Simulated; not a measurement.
# LuP (Fm-3m): cost and accuracy of phonon frequencies

Which level is worth its cost for the vibrations of LuP (Fm-3m)?

Calculated with an electronic-structure code; DFT PBEsol, scalar-relativistic, plane waves, PAW, in the first sound run; inputs show where later runs differ.

## (1) Set-up

It takes space group Fm-3m (No. 225, cubic). The conventional cell has a = 5.524 Å, b = 5.524 Å, c = 5.524 Å, α = 90.00°, β = 90.00°, γ = 90.00°. Nearest to Lu lie 6 P at 2.76 Å. P has 6 Lu at 2.76 Å nearest. Farther neighbours are not listed.

## (2) Bringing the structure to rest

Harmonic phonons are second derivatives at a point where the forces vanish, and they are wanted at zero stress, so atoms and cell are relaxed first.

Input file input.yaml:

```yaml
crystal:
  lattice:
    - [0.0, 2.7618574834, 2.7618574834]
    - [2.7618574834, 0.0, 2.7618574834]
    - [2.7618574834, 2.7618574834, 0.0]
  atoms:
    - { symbol: Lu, position: [0.0, 0.0, 0.0] }
    - { symbol: P, position: [0.5, 0.5, 0.5] }
kpoints:
  mp_grid: { grid: [12, 12, 12] }
hamiltonian:
  xc: pbesol
scf:
  occupations: { method: gaussian, width: 0.1 }
output:
  forces: true
  stress: true
  eigenvalues: true
relax:
  adjacent_minimum: "off"
  f_tol: 0.005
  max_steps: 80
  cell: { stress_tol: 0.05 }
```

On the command line:

```console
> dft run input.yaml --threads 4 --pin off --max-ram 7168MiB --backend cpu --events-out ev --progress --plain --runs-dir out
```

Numbers of over 12 decimals in the logs are rounded to 6 here.

The program printed:

```text
Engine: dft, aarch64-unknown-linux-gnu
Pseudopotentials: kind: paw
Pseudopotential: Lu, paw, valence charge 25, recommended cutoff 420 eV (normal), Lu.paw
Pseudopotential: P, paw, valence charge 5, recommended cutoff 420 eV (normal), P.paw
Functional definition: PBEsol
  exchange = pbesol_x
  correlation = pbesol_c
Crystal: 2 atoms, lattice volume = 42.134 Å³
Basis set: ecut = 420 eV, 869 PW (Γ), exchange–correlation on 54×54×54 points (8 copies of the dense FFT grid, shifted against one another)
Bands: 19, of which v1, the nominal top of the filled ones, is band 15 counted from 1 (14 counted from 0)
Symmetry: 48 space group operations
Space group: Fm-3m (ITA 225), of the structure as read, at distance tolerance 3.5e-5 Å
k-points: 72 of 1728
Non-local potential: Lu, projectors of the file, l = 0: 3, l = 1: 2, l = 2: 2, l = 3: 3
Non-local potential: P, projectors of the file, l = 0: 2, l = 1: 2, l = 2: 2
PAW form: soft (Blöchl's): semilocal exchange-correlation on the pseudo side does not see the compensation charge
PAW frozen core: Lu, regenerated for the run's functional, and the local potential with it (the file was generated under x = pbe(κ = 0.804, μ = 0.219515), c = pbe(β = 0.066725))
PAW frozen core: P, regenerated for the run's functional, and the local potential with it (the file was generated under x = pbe(κ = 0.804, μ = 0.219515), c = pbe(β = 0.066725))
PAW one-centre angular grid: Lu, 590 points (default); XC on 64 Gauss nodes
PAW one-centre angular grid: P, 110 points (default); XC on 64 Gauss nodes
Initial density: superposition of atomic densities (neutral atoms: chi_scale 0, normalization atom), corrected by the library's trained network
Initial wavefunctions: pseudopotential atomic-orbital guess
Functional: x = pbesol(κ = 0.804, μ = 0.123457), c = pbesol(β = 0.046)
SCF iter   1: F=—  HF=-15354.727974 eV  |F-HF|=—  |Δ(HF+E_count)|=         —  Δρ=3.63e-3  dr2=9.89e-3  ethr=1.77e-3  ⟨swp⟩=5.6  Hψ=7803  notcnv=0
preconditioner: auto → none  [insulator: Δε(μ)=0.157 eV  Ē_g=12.897 eV  σ=0.100 eV  W_gap=0.60  n_scr=14 (ndim 8)  ℏωp=30.3 eV  f_vac=0.000  D(μ)=0.19/eV (n_scr^D=0)  ε∞_Penn≈6.5]
SCF iter   2: F=—  HF=-15354.723857 eV  |F-HF|=—  |Δ(HF+E_count)|=   4.12e-3  Δρ=1.04e-3  dr2=5.30e-4  ethr=3.30e-5  ⟨swp⟩=2.5  Hψ=3216  notcnv=0
SCF iter   3: F=—  HF=-15354.723745 eV  |F-HF|=—  |Δ(HF+E_count)|=   1.13e-4  Δρ=4.99e-4  dr2=4.44e-5  ethr=1.77e-6  ⟨swp⟩=2.3  Hψ=2563  notcnv=0
SCF iter   4: F=—  HF=-15354.723776 eV  |F-HF|=—  |Δ(HF+E_count)|=   3.12e-5  Δρ=2.77e-4  dr2=2.48e-5  ethr=1.48e-7  ⟨swp⟩=3.2  Hψ=3117  notcnv=0
SCF iter   5: F=—  HF=-15354.723751 eV  |F-HF|=—  |Δ(HF+E_count)|=   2.45e-5  Δρ=3.39e-5  dr2=6.50e-7  ethr=8.28e-8  ⟨swp⟩=3.2  Hψ=2989  notcnv=0
SCF iter   6: F=-15354.723751 eV  HF=-15354.723751 eV  |F-HF|=1.36e-9  |Δ(HF+E_count)|=   2.44e-7  Δρ=5.68e-6  dr2=6.99e-9  ethr=3.33e-10  ⟨swp⟩=9.9  Hψ=9571  notcnv=0
SCF 1 converged in 6 iterations: F = -15354.723751 eV  dr2 = 6.99e-9
  greatest PAW one-centre occupation: 0.998 electrons in one spin orbital (limit 2), on the Lu atom at site 0 (counted from 0), in its partial waves of l = 0
relax step   1: F+E_penalty+E_count = -15354.72375103 eV  Δ(F+E_penalty+E_count) = +0.000e0 eV  max|allowed force component| = 1.828e-29 eV/Å  Δτ_max = 0.0000 Å  P = -3.684 GPa  Ω = 42.134 Å³  (6 SCF iters, dr2 threshold 1.00e-7 eV, accepted)
Crystal: 2 atoms, lattice volume = 38.825 Å³
Basis set: ecut = 420 eV, 749 PW (Γ), exchange–correlation on 54×54×54 points (8 copies of the dense FFT grid, shifted against one another)
Initial density: handed on by an earlier stage of this run
Initial wavefunctions: those handed on with the density
iter 1 solved again at ethr=9.79e-6 eV; its pass at ethr=3.10e-3 eV (dr2=2.94e-3 eV) is discarded
SCF iter   1: F=—  HF=-15354.727440 eV  |F-HF|=—  |Δ(HF+E_count)|=         —  Δρ=4.03e-3  dr2=2.96e-3  ethr=9.79e-6  ⟨swp⟩=2.4  Hψ=11404  notcnv=0
preconditioner: auto → none  [insulator: Δε(μ)=0.146 eV  Ē_g=12.956 eV  σ=0.100 eV  W_gap=0.63  n_scr=14 (ndim 8)  ℏωp=31.5 eV  f_vac=0.000  D(μ)=0.24/eV (n_scr^D=0)  ε∞_Penn≈6.9]
SCF iter   2: F=—  HF=-15354.726183 eV  |F-HF|=—  |Δ(HF+E_count)|=   1.26e-3  Δρ=1.09e-3  dr2=6.55e-4  ethr=9.79e-6  ⟨swp⟩=3.3  Hψ=2842  notcnv=0
SCF iter   3: F=—  HF=-15354.725719 eV  |F-HF|=—  |Δ(HF+E_count)|=   4.64e-4  Δρ=1.22e-3  dr2=2.76e-4  ethr=2.18e-6  ⟨swp⟩=3.1  Hψ=3035  notcnv=0
SCF iter   4: F=—  HF=-15354.725602 eV  |F-HF|=—  |Δ(HF+E_count)|=   1.17e-4  Δρ=4.27e-4  dr2=4.59e-5  ethr=9.22e-7  ⟨swp⟩=2.5  Hψ=3074  notcnv=0
SCF iter   5: F=—  HF=-15354.725582 eV  |F-HF|=—  |Δ(HF+E_count)|=   1.98e-5  Δρ=8.43e-5  dr2=2.36e-6  ethr=1.53e-7  ⟨swp⟩=2.0  Hψ=2429  notcnv=0
SCF iter   6: F=—  HF=-15354.725581 eV  |F-HF|=—  |Δ(HF+E_count)|=   3.44e-7  Δρ=3.17e-5  dr2=2.11e-7  ethr=7.86e-9  ⟨swp⟩=2.3  Hψ=2464  notcnv=0
SCF iter   7: F=-15354.725581 eV  HF=-15354.725581 eV  |F-HF|=8.12e-9  |Δ(HF+E_count)|=   1.31e-7  Δρ=6.41e-6  dr2=9.22e-9  ethr=6.67e-10  ⟨swp⟩=8.8  Hψ=8839  notcnv=0
SCF 2 converged in 7 iterations: F = -15354.725581 eV  dr2 = 9.22e-9
relax step   2: F+E_penalty+E_count = -15354.72558133 eV  Δ(F+E_penalty+E_count) = -1.830e-3 eV  max|allowed force component| = 1.824e-30 eV/Å  Δτ_max = 0.0000 Å  P = +4.089 GPa  Ω = 38.825 Å³  energy of the carried Pulay correction = +9.515e-4 eV  (7 SCF iters, dr2 threshold 2.00e-7 eV, accepted)
Crystal: 2 atoms, lattice volume = 40.498 Å³
iter 1 solved again at ethr=2.75e-6 eV; its pass at ethr=3.10e-3 eV (dr2=8.25e-4 eV) is discarded
SCF iter   1: F=—  HF=-15354.745202 eV  |F-HF|=—  |Δ(HF+E_count)|=         —  Δρ=2.22e-3  dr2=9.32e-4  ethr=2.75e-6  ⟨swp⟩=3.0  Hψ=10895  notcnv=0
preconditioner: auto → none  [insulator: Δε(μ)=0.156 eV  Ē_g=12.971 eV  σ=0.100 eV  W_gap=0.61  n_scr=14 (ndim 8)  ℏωp=30.9 eV  f_vac=0.000  D(μ)=0.19/eV (n_scr^D=0)  ε∞_Penn≈6.7]
SCF iter   2: F=—  HF=-15354.744840 eV  |F-HF|=—  |Δ(HF+E_count)|=   3.62e-4  Δρ=5.61e-4  dr2=1.92e-4  ethr=2.75e-6  ⟨swp⟩=3.2  Hψ=2896  notcnv=0
SCF iter   3: F=—  HF=-15354.744681 eV  |F-HF|=—  |Δ(HF+E_count)|=   1.59e-4  Δρ=6.29e-4  dr2=7.97e-5  ethr=6.42e-7  ⟨swp⟩=3.1  Hψ=3039  notcnv=0
SCF iter   4: F=—  HF=-15354.744649 eV  |F-HF|=—  |Δ(HF+E_count)|=   3.26e-5  Δρ=1.84e-4  dr2=1.10e-5  ethr=2.66e-7  ⟨swp⟩=2.3  Hψ=2483  notcnv=0
SCF iter   5: F=—  HF=-15354.744644 eV  |F-HF|=—  |Δ(HF+E_count)|=   4.72e-6  Δρ=3.52e-5  dr2=3.88e-7  ethr=3.68e-8  ⟨swp⟩=2.0  Hψ=2443  notcnv=0
SCF iter   6: F=-15354.744644 eV  HF=-15354.744644 eV  |F-HF|=8.42e-9  |Δ(HF+E_count)|=   6.81e-8  Δρ=6.25e-6  dr2=1.16e-8  ethr=6.67e-10  ⟨swp⟩=9.1  Hψ=9153  notcnv=0
SCF 3 converged in 6 iterations: F = -15354.744644 eV  dr2 = 1.16e-8
relax step   3: F+E_penalty+E_count = -15354.74464403 eV  Δ(F+E_penalty+E_count) = -1.906e-2 eV  max|allowed force component| = 1.865e-30 eV/Å  Δτ_max = 0.0000 Å  P = -0.208 GPa  Ω = 40.498 Å³  energy of the carried Pulay correction = +4.608e-4 eV  (6 SCF iters, dr2 threshold 2.00e-7 eV, accepted)
[...]
relax step   4: F+E_penalty+E_count = -15354.74472593 eV  Δ(F+E_penalty+E_count) = -8.190e-5 eV  max|allowed force component| = 9.072e-30 eV/Å  Δτ_max = 0.0000 Å  P = -0.011 GPa  Ω = 40.414 Å³  energy of the carried Pulay correction = +4.851e-4 eV  (4 SCF iters, dr2 threshold 1.08e-7 eV, accepted)
Initial wavefunctions: pseudopotential atomic-orbital guess (no wavefunctions were taken with the density)
iter 1 solved again at ethr=1.34e-8 eV; its pass at ethr=3.10e-3 eV (dr2=4.02e-6 eV) is discarded
SCF iter   1: F=—  HF=-15354.744298 eV  |F-HF|=—  |Δ(HF+E_count)|=         —  Δρ=4.25e-5  dr2=1.44e-7  ethr=1.34e-8  ⟨swp⟩=5.7  Hψ=14565  notcnv=0
preconditioner: auto → none  [insulator: Δε(μ)=0.155 eV  Ē_g=12.946 eV  σ=0.100 eV  W_gap=0.61  n_scr=14 (ndim 8)  ℏωp=30.9 eV  f_vac=0.000  D(μ)=0.19/eV (n_scr^D=0)  ε∞_Penn≈6.7]
SCF iter   2: F=—  HF=-15354.744298 eV  |F-HF|=—  |Δ(HF+E_count)|=   9.06e-7  Δρ=3.08e-5  dr2=1.63e-7  ethr=4.81e-10  ⟨swp⟩=3.1  Hψ=3290  notcnv=0
SCF iter   3: F=—  HF=-15354.744298 eV  |F-HF|=—  |Δ(HF+E_count)|=   2.57e-8  Δρ=1.35e-5  dr2=1.71e-8  ethr=4.81e-10  ⟨swp⟩=3.1  Hψ=2838  notcnv=0
SCF iter   4: F=—  HF=-15354.744298 eV  |F-HF|=—  |Δ(HF+E_count)|=   7.57e-9  Δρ=6.56e-6  dr2=2.75e-9  ethr=5.69e-11  ⟨swp⟩=2.3  Hψ=2523  notcnv=0
SCF iter   5: F=—  HF=-15354.744298 eV  |F-HF|=—  |Δ(HF+E_count)|=   4.73e-9  Δρ=2.20e-6  dr2=6.22e-10  ethr=9.16e-12  ⟨swp⟩=2.5  Hψ=2718  notcnv=0
SCF iter   6: F=-15354.744298 eV  HF=-15354.744298 eV  |F-HF|=1.46e-11  |Δ(HF+E_count)|=  5.06e-10  Δρ=4.27e-7  dr2=1.57e-11  ethr=1.00e-12  ⟨swp⟩=8.3  Hψ=11190  notcnv=0
SCF 5 converged in 6 iterations: F = -15354.744298 eV  dr2 = 1.57e-11
relax step   5: F+E_penalty+E_count = -15354.74429848 eV  Δ(F+E_penalty+E_count) = +4.274e-4 eV  max|allowed force component| = 6.903e-31 eV/Å  Δτ_max = 0.0000 Å  P = -0.020 GPa  Ω = 40.414 Å³  stress off target by 2.02e-2 GPa  SCF on the basis re-selected at this cell (its energy is not comparable with the rows above)  (6 SCF iters)
basis re-selected at this cell: Δ(F+E_penalty+E_count) = +4.274e-4 eV, ΔP = -0.009 GPa vs the last step (what re-selecting the basis moved, of the pressure what is left beyond the Pulay correction that the steps carried, after the strain that the cell walked since its last selection, with what the two solves' SCF thresholds leave and, on support functions, any second-order correction that the steps lacked; it is no m [...]
SCF converged after 6 iterations
Free energy (F): -15354.744298 eV
Harris-Foulkes:  -15354.744298 eV  (|F-HF|=1.46e-11)
Internal energy: -15354.743329 eV  (E = F + TS)
E sigma→0 (E₀):  -15354.743814 eV
Entropy (-TS):   -0.000970 eV (-0.485 meV/atom)
Fermi energy:    13.025626 eV
--- Per-component energies (eV) ---
  E_band       = 28.847025
  E_kinetic    = 493.036656
  E_local      = -7051.878192  (includes V_loc(G=0)·N_el)
  E_nonlocal   = 614.748467
  E_hartree    = 2975.961715
  E_xc         = -279.994919
  E_vxc        = -321.472473  (∫ρ·V_xc dr)
  E_paw        = -7808.988518  (= ΣΔE_a)
  E_vpaw       = 342.489137  (= ΣTr[D̂ρ^β])
  E_aug_tail   = 0.000036  (compensation charges beyond the density's cutoff)
  E_ewald      = -4298.866838
  E_core_change = 1.238264  (= ΣΔE_core)
  E_smearing   = -0.000970  (= −TS)
  E_closure    = 0.000000  (closes the sum)
  Σ components = -15354.744298   (vs F -15354.744298, Δ=0.00e0)
--- Forces (eV/Å), atoms counted from 1 ---
  atom   1  Lu     0.00000000    -0.00000000     0.00000000
  atom   2  P      0.00000000    -0.00000000    -0.00000000
  max |Σ_I F_I| component: 1.77e-30 eV/Å
--- Stress (GPa, compression-positive) ---
       -0.020196      -0.000000      -0.000000
       -0.000000      -0.020196      -0.000000
       -0.000000      -0.000000      -0.020196
  P = ⅓ Tr σ = -0.0202 GPa (-0.202 kbar)
--- Band table (eV; the first three rows and the last of 72) ---
  k-point 0: bands = [... 11 lower, 8.7761, 13.7304, 13.7304, 13.7304, 14.5747, 14.5747, 14.5747, 15.4792]
  k-point 1: bands = [... 11 lower, 8.7762, 12.9034, 13.2068, 13.2068, 14.7823, 14.7823, 14.9412, 16.0695]
  k-point 2: bands = [... 11 lower, 8.7766, 11.6213, 12.4307, 12.4307, 15.1877, 15.1877, 15.2180, 17.2498]
  k-point 71: bands = [... 11 lower, 8.7723, 10.2993, 10.2993, 10.3623, 16.3078, 16.3078, 16.7564, 18.9714]
--- Relaxed structure (4 steps of the walk, 4 accepted, 1 SCFs on fresh bases) ---
  F+E_penalty+E_count = -15354.74429848 eV   max|allowed force component| = 6.903e-31 eV/Å   (the final SCF, on the basis selected at the relaxed cell)
  cell:  # Å, volume = 40.4141 Å³
    - [0, 2.723752, 2.723752]
    - [2.723752, 0, 2.723752]
    - [2.723752, 2.723752, 0]
  atoms:
    - { symbol: Lu, position: [0, 0, 0] }
    - { symbol: P, position: [0.5, 0.5, 0.5] }
```

Wall time 5.1 s (4 threads of Arm Neoverse V2, shared host); peak memory 0.39 GiB; 18 s of CPU time.

Step by step:

```tsv
step	energy less that of the first step (eV)	largest force component (eV/Å)	pressure (GPa)	volume (Å³)
1	0.0000	0.0000	-3.68	42.13
2	-0.0018	0.0000	4.09	38.83
3	-0.0209	0.0000	-0.21	40.50
4	-0.0210	0.0000	-0.01	40.41
5*	-0.0205	0.0000	-0.02	40.41
```

Relaxation steps marked * repeat the geometry before them on a plane-wave basis chosen anew for their cell, so energy and pressure can jump there.

Forces are held to the 48 operations that the run works with; a distortion that breaks them can't arise in this run.

```tsv
conventional cell, symmetrised	before	after	change
a (Å)	5.524	5.448	-1.4 %
b (Å)	5.524	5.448	-1.4 %
c (Å)	5.524	5.448	-1.4 %
volume (Å³/atom)	21.07	20.21	-4.1 %
```

The relaxed structure:

```xyz
2
Lattice="0.0000 2.7238 2.7238 2.7238 0.0000 2.7238 2.7238 2.7238 0.0000" Properties=species:S:1:pos:R:3 pbc="T T T"
Lu    0.0000    0.0000    0.0000
P     2.7238    2.7238    2.7238
```

Numbers from this step:

| Item | Value |
| --- | --- |
| pressure | -0.02020 GPa |
| volume per atom | 20.21 Å³ |
| gap on the k-mesh | 0 eV |

In this step the volume went from 21.07 to 20.21 Å³/atom.

## (3) Relaxing to small forces for the phonons

Phonons need a cell at rest on their own settings, so the relaxation is repeated with tight tolerances on forces and stress on the k mesh and occupations of the first response run.

input.yaml, the sections that differ from step 2:

```yaml
crystal:
  lattice:
    - [0.0, 2.7237523309, 2.7237523309]
    - [2.7237523309, 0.0, 2.7237523309]
    - [2.7237523309, 2.7237523309, 0.0]
  atoms:
    - { symbol: Lu, position: [0.0, 0.0, 0.0] }
    - { symbol: P, position: [0.5, 0.5, 0.5] }
scf:
  occupations: { method: methfessel_paxton, width: 0.15 }
relax:
  adjacent_minimum: "off"
  f_tol: 0.001
  max_steps: 60
  cell: { stress_tol: 0.01 }
# kpoints, hamiltonian, output: as in step 2
```

The program printed:

```text
[...]
Crystal: 2 atoms, lattice volume = 40.414 Å³
Basis set: ecut = 420 eV, 749 PW (Γ), exchange–correlation on 54×54×54 points (8 copies of the dense FFT grid, shifted against one another)
Bands: 19, of which v1, the nominal top of the filled ones, is band 15 counted from 1 (14 counted from 0)
Symmetry: 48 space group operations
[...]
k-points: 72 of 1728
[...]
k-point 71: bands = [... 11 lower, 8.7759, 10.3021, 10.3021, 10.3652, 16.3112, 16.3112, 16.7602, 18.9754]
--- Relaxed structure (3 steps of the walk, 3 accepted, 1 SCFs on fresh bases) ---
[...]
cell:  # Å, volume = 40.4061 Å³
    - [0, 2.723572, 2.723572]
    - [2.723572, 0, 2.723572]
    - [2.723572, 2.723572, 0]
  atoms:
    - { symbol: Lu, position: [0, 0, 0] }
    - { symbol: P, position: [0.5, 0.5, 0.5] }
[key lines of the parts left out:]
SCF converged after 5 iterations
Free energy (F): -15354.743742 eV
Fermi energy:    13.033650 eV
P = ⅓ Tr σ = -0.0000 GPa (-0.000 kbar)
```

The job ended after 3.8 s (4 threads; peak memory 0.38 GiB; 13 s of CPU time).

Little changed from the start: no atom moved by 0.005 Å and no cell edge by 0.1 %.

This step gave:

- pressure: -3.65e-5 GPa
- volume per atom: 20.20 Å³

The forces vanish by symmetry and the pressure is 0.000 GPa, within the tolerances set. The cell now holds 20.20 Å³/atom.

[end of part 1 of 2]

[Logs are printed without paths, hosts, clocks, repeated set-up lines and the standing remarks that a program may print on its own settings, such as how far it seeks lower states.]

[Hosts, paths, dates, database ids (printed as entryN), source tags and the programs' standing remarks are cut or masked in the printed files.]
